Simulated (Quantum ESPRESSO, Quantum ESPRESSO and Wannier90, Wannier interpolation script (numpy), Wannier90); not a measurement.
## Turning the moments of TaRu

The moments of TaRu are set along different axes. Does the Hall vector follow them, and does its size change?

Program: Quantum ESPRESSO and Wannier90. Level of theory: PBE, plane waves, spinors with spin–orbit coupling; Wannier interpolation. Results are calculated unless marked as measured.

Most raw output is cut from this account.

## 1. The structure

The structure is cubic, space group Pm-3m (No. 221). Conventional cell: a = 3.187 Å, b = 3.187 Å, c = 3.187 Å, α = 90.00°, β = 90.00°, γ = 90.00°. Ta has 8 Ru at 2.76 Å nearest. Nearest to Ru lie 8 Ta at 2.76 Å. Farther neighbours are not listed.

The cell is taken from the Crystallography Open Database. 

## 2. Self-consistent run, Quantum ESPRESSO

Anomalous and spin Hall currents need spin–orbit coupling here, so the states are spinors from the start. The run fixes the density and the energy scale for the windows of the Wannier step. With the coupling on, the direction of the moments lowers the symmetry and decides which components may be finite.

Starting order: parallel moments, majority spin along (0.00, 0.00, 1.00).

Contents of scf.in:

```
&control
  calculation = 'scf', prefix = 'w', outdir = './tmp', pseudo_dir = './pseudo'
/
&system
  ibrav = 0, nat = 2, ntyp = 2
  ecutwfc = 71
  occupations = 'smearing', smearing = 'fd', degauss = 0.003675
  nbnd = 55
  noncolin = .true., lspinorb = .true.
  starting_magnetization(2) = 0.141, angle1(2) = 0.0000, angle2(2) = 0.0000
/
&electrons
  conv_thr = 1e-09, mixing_beta = 0.4, mixing_mode = 'plain', electron_maxstep = 100
/
CELL_PARAMETERS angstrom
 3.18700000 0.00000000 0.00000000
 0.00000000 3.18700000 0.00000000
 0.00000000 0.00000000 3.18700000
ATOMIC_SPECIES
 Ta 1.0 Ta.upf
 Ru 1.0 Ru.upf
ATOMIC_POSITIONS crystal
 Ta 0.50000000 0.50000000 0.50000000
 Ru 0.00000000 0.00000000 0.00000000
K_POINTS automatic
 7 7 7 0 0 0
```

Run with:

```
OMP_NUM_THREADS=1 mpirun -n 4 pw.x -nk 4 -in scf.in > scf.out
```

The job ended after 2 min (4 MPI ranks of Arm Neoverse N1, shared host; 8 min of CPU time).

This step gave:

```
Fermi energy           : 21.07 eV
magnetization          : 0, 0, 0 μB
absolute magnetization : 0 μB
```

The moments are lost.

## 3. States on the Wannier mesh

This interface needs every point of a uniform mesh, without symmetry, and many empty states for the outer window.

Contents of nscf.in:

```
&control
  calculation = 'nscf', prefix = 'w', outdir = './tmp', pseudo_dir = './pseudo', verbosity = 'low'
/
&system
  ibrav = 0, nat = 2, ntyp = 2
  ecutwfc = 71
  occupations = 'smearing', smearing = 'fd', degauss = 0.003675
  nbnd = 90
  noncolin = .true., lspinorb = .true.
  starting_magnetization(2) = 0.141, angle1(2) = 0.0000, angle2(2) = 0.0000
  nosym = .true., noinv = .true.
/
&electrons
  conv_thr = 1e-09, mixing_beta = 0.4, mixing_mode = 'plain', electron_maxstep = 100, diago_full_acc = .true.
/
CELL_PARAMETERS angstrom
 3.18700000 0.00000000 0.00000000
 0.00000000 3.18700000 0.00000000
 0.00000000 0.00000000 3.18700000
ATOMIC_SPECIES
 Ta 1.0 Ta.upf
 Ru 1.0 Ru.upf
ATOMIC_POSITIONS crystal
 Ta 0.50000000 0.50000000 0.50000000
 Ru 0.00000000 0.00000000 0.00000000
K_POINTS crystal
64
 0.0000000000 0.0000000000 0.0000000000 0.01562500
 0.0000000000 0.0000000000 0.2500000000 0.01562500
 0.0000000000 0.0000000000 0.5000000000 0.01562500
 ... (the rest of the uniform mesh)
```

Run with:

```
OMP_NUM_THREADS=1 mpirun -n 4 pw.x -nk 4 -in nscf.in > nscf.out
```

Run time: 3.3 min. Hardware: 4 MPI ranks; 13 min of CPU time.

## 4. The interface to Wannier90

Overlaps between neighbouring points give spreads and the position operator; the spin matrices serve the spin current.

Contents of pw2wan.in:

```
&inputpp
  outdir = './tmp', prefix = 'w', seedname = 'w'
  write_mmn = .true., write_amn = .true., write_spn = .true., spn_formatted = .true.
/
```

Run with:

```
OMP_NUM_THREADS=1 mpirun -n 4 pw2wannier90.x -in pw2wan.in > pw2wannier90.out
```

Wall time 35 s (4 MPI ranks).

## 5. Wannier90

Wannier90 first disentangles the subspace, then fixes the gauge.

Contents of w.win:

```
num_wann = 36
num_bands = 74
exclude_bands = 1-16
dis_win_max = 62.74
dis_froz_max = 24.07
dis_num_iter = 200
dis_conv_tol = 1e-7
dis_mix_ratio = 0.8
num_iter = 200
conv_tol = 1e-6
conv_window = 4
num_print_cycles = 50
guiding_centres = true
spinors = true
spn_formatted = true
write_u_matrices = true
begin projections
f=0.500000,0.500000,0.500000:s;p;d
f=0.000000,0.000000,0.000000:s;p;d
end projections
begin unit_cell_cart
ang
 3.18700000 0.00000000 0.00000000
 0.00000000 3.18700000 0.00000000
 0.00000000 0.00000000 3.18700000
end unit_cell_cart
begin atoms_frac
Ta 0.50000000 0.50000000 0.50000000
Ru 0.00000000 0.00000000 0.00000000
end atoms_frac
mp_grid = 4 4 4
begin kpoints
 0.0000000000 0.0000000000 0.0000000000
 0.0000000000 0.0000000000 0.2500000000
 0.0000000000 0.0000000000 0.5000000000
 ... (the rest of the uniform mesh)
end kpoints
```

Run with:

```
OMP_NUM_THREADS=1 mpirun -n 4 wannier90.x w > wannier90.out
```

This step gave:

```yaml
gauge_invariant_spread: 31.41 Å²
diagonal_spread: 0.002033 Å²
off_diagonal_spread: 6.026 Å²
total_spread: 37.44 Å²
```

Interpolated by postw90 (geninterp) along a path through the zone, the model misses the run's bands near the Fermi energy by 40 meV r.m.s. (190 meV at most).

## 6. Berry-phase sums

The spin Berry curvature peaks sharply where spin–orbit coupling splits states near the Fermi energy, so the sum is repeated on finer meshes, and a temperature smooths the occupation step.

A script takes Wannier90's subspace and gauge as they are, with no iterations of its own, and reads the exact spin matrices. Pairs of states closer than 0.02 eV are damped in the spin and orbital sums (the key broadening serves the optics alone). Meshes are rounded to multiples of the Wannier mesh, and the results are averaged over the point group, which imposes its zeros and equalities. The key l_leaves_out drops the listed p shells from the orbital operator. Vectors are given as (σ_yz, σ_zx, σ_xy). The axis is that of the majority spin, which the programs print as a positive magnetization (up less down electrons); the magnetic moment of electrons points against their spin, so papers that count along it give the other sign.

Contents of berry.in:

```
seed = w
model = wannier90
reduce_mesh = true
fermi_energy = 21.06867
temperature = 200
threads = 4
electrons = 13
meshes = 32 32 32  64 64 64  100 100 100
outer_window = 12.1 62.74
frozen_window = 12.1 24.07
l_leaves_out = 2 5  # p shells of the metals
broadening = 0.1
```

Run with:

```
python berry.py berry.in
```

The job ended after 2 min (4 threads; peak memory 0.45 GiB).

The model follows the run's bands within 1.5 eV of the Fermi energy to 40 meV r.m.s. and 190 meV at worst, inside the 50 and 400 meV that were set as limits.

On the meshes from coarse to fine the spin Hall component z:xy at 200 K reads 738, 743 and 714 (hbar/e) S/cm. The last step changes it by about 4 %.

T = 200 K, mesh [100, 100, 100]. Table of spin Hall conductivity, z:xy = x:yz = y:zx by shift of the Fermi energy, zero at the neutral filling:

```
shift of the Fermi energy (eV)  spin Hall conductivity, z:xy = x:yz = y:zx ((hbar/e) S/cm)
                         -1.50                                                        89.9
                         -1.35                                                        76.8
                         -1.20                                                        79.4
                         -1.05                                                        84.3
                         -0.95                                                        88.1
                         -0.80                                                          95
                         -0.65                                                         105
                         -0.50                                                         123
                         -0.35                                                         180
                         -0.20                                                         384
                         -0.05                                                         808
                          0.00                                                         714
                          0.05                                                         622
                          0.20                                                         675
                          0.35                                                         509
                          0.50                                                        83.6
                          0.65                                                        -248
                          0.80                                                          19
                          0.95                                                         500
                          1.05                                                         257
                          1.20                                                        -200
                          1.35                                                        -574
                          1.50                                                        -620
```

## 7. The state with spin–orbit coupling, Quantum ESPRESSO

The moments are set along another axis, and the chain is run anew.

Starting order: parallel moments, majority spin along (0.58, 0.58, 0.58).

Edit scf.in of step 2 so:

```diff
@@ -9,3 +9,3 @@
   noncolin = .true., lspinorb = .true.
-  starting_magnetization(2) = 0.141, angle1(2) = 0.0000, angle2(2) = 0.0000
+  starting_magnetization(2) = 0.141, angle1(2) = 54.7356, angle2(2) = 45.0000
 /
```

Run with:

```
OMP_NUM_THREADS=1 mpirun -n 4 pw.x -nk 4 -in scf.in > scf.out
```

Wall time 2.2 min (4 MPI ranks).

Read from the output:

| Quantity | Value |
| --- | --- |
| Fermi energy | 21.07 eV |
| magnetization | 0, 0, 0 μB |
| absolute magnetization | 0 μB |

The moments are lost.

## 8. Subspace and localisation

Wannier90 is run for this member, with up to 200 localisation steps.

w.win is that of step 5.

Run with:

```
OMP_NUM_THREADS=1 mpirun -n 4 wannier90.x w > wannier90.out
```

Numbers from this step:

- gauge-invariant spread: 31.41 Å²
- diagonal spread: 0.002033 Å²
- off-diagonal spread: 6.026 Å²
- total spread: 37.44 Å²

## 9. Interpolation on dense meshes

The same sums are made on Wannier90's model.

berry.in is that of step 6.

Run with:

```
python berry.py berry.in
```

Wall time 1.9 min (4 threads); peak memory 0.45 GiB.

The model could not be held against a path, so its sums are not taken as properties.

Numbers from this step:

```yaml
least_singular_value_of_the_projections: 0.05335
```

## 10. Summary of results

```
comparison : none obtained
```

What this shows: Fewer than two runs gave values that stand (spin along (0.58, 0.58, 0.58): the model could not be checked on a path), so the series gives no comparison.

[Logs and program files are shortened in this print: banners, set-up blocks, solver, clock and traceback lines can be left out without a mark of their own.]

[Logs are printed without paths, hosts, clocks, repeated set-up lines and the standing remarks that a program may print on its own settings, such as how far it seeks lower states.]

[Hosts, paths, dates, database ids (printed as entryN), source tags and the programs' standing remarks are cut or masked in the printed files.]

[Where a cell is said to come from a database of computed structures, the database is the Materials Project.]

[Lattice constants of own cells that a recipe calls measured were typed without a cited source.]

[This study's Quantum ESPRESSO runs used version 7.5.]
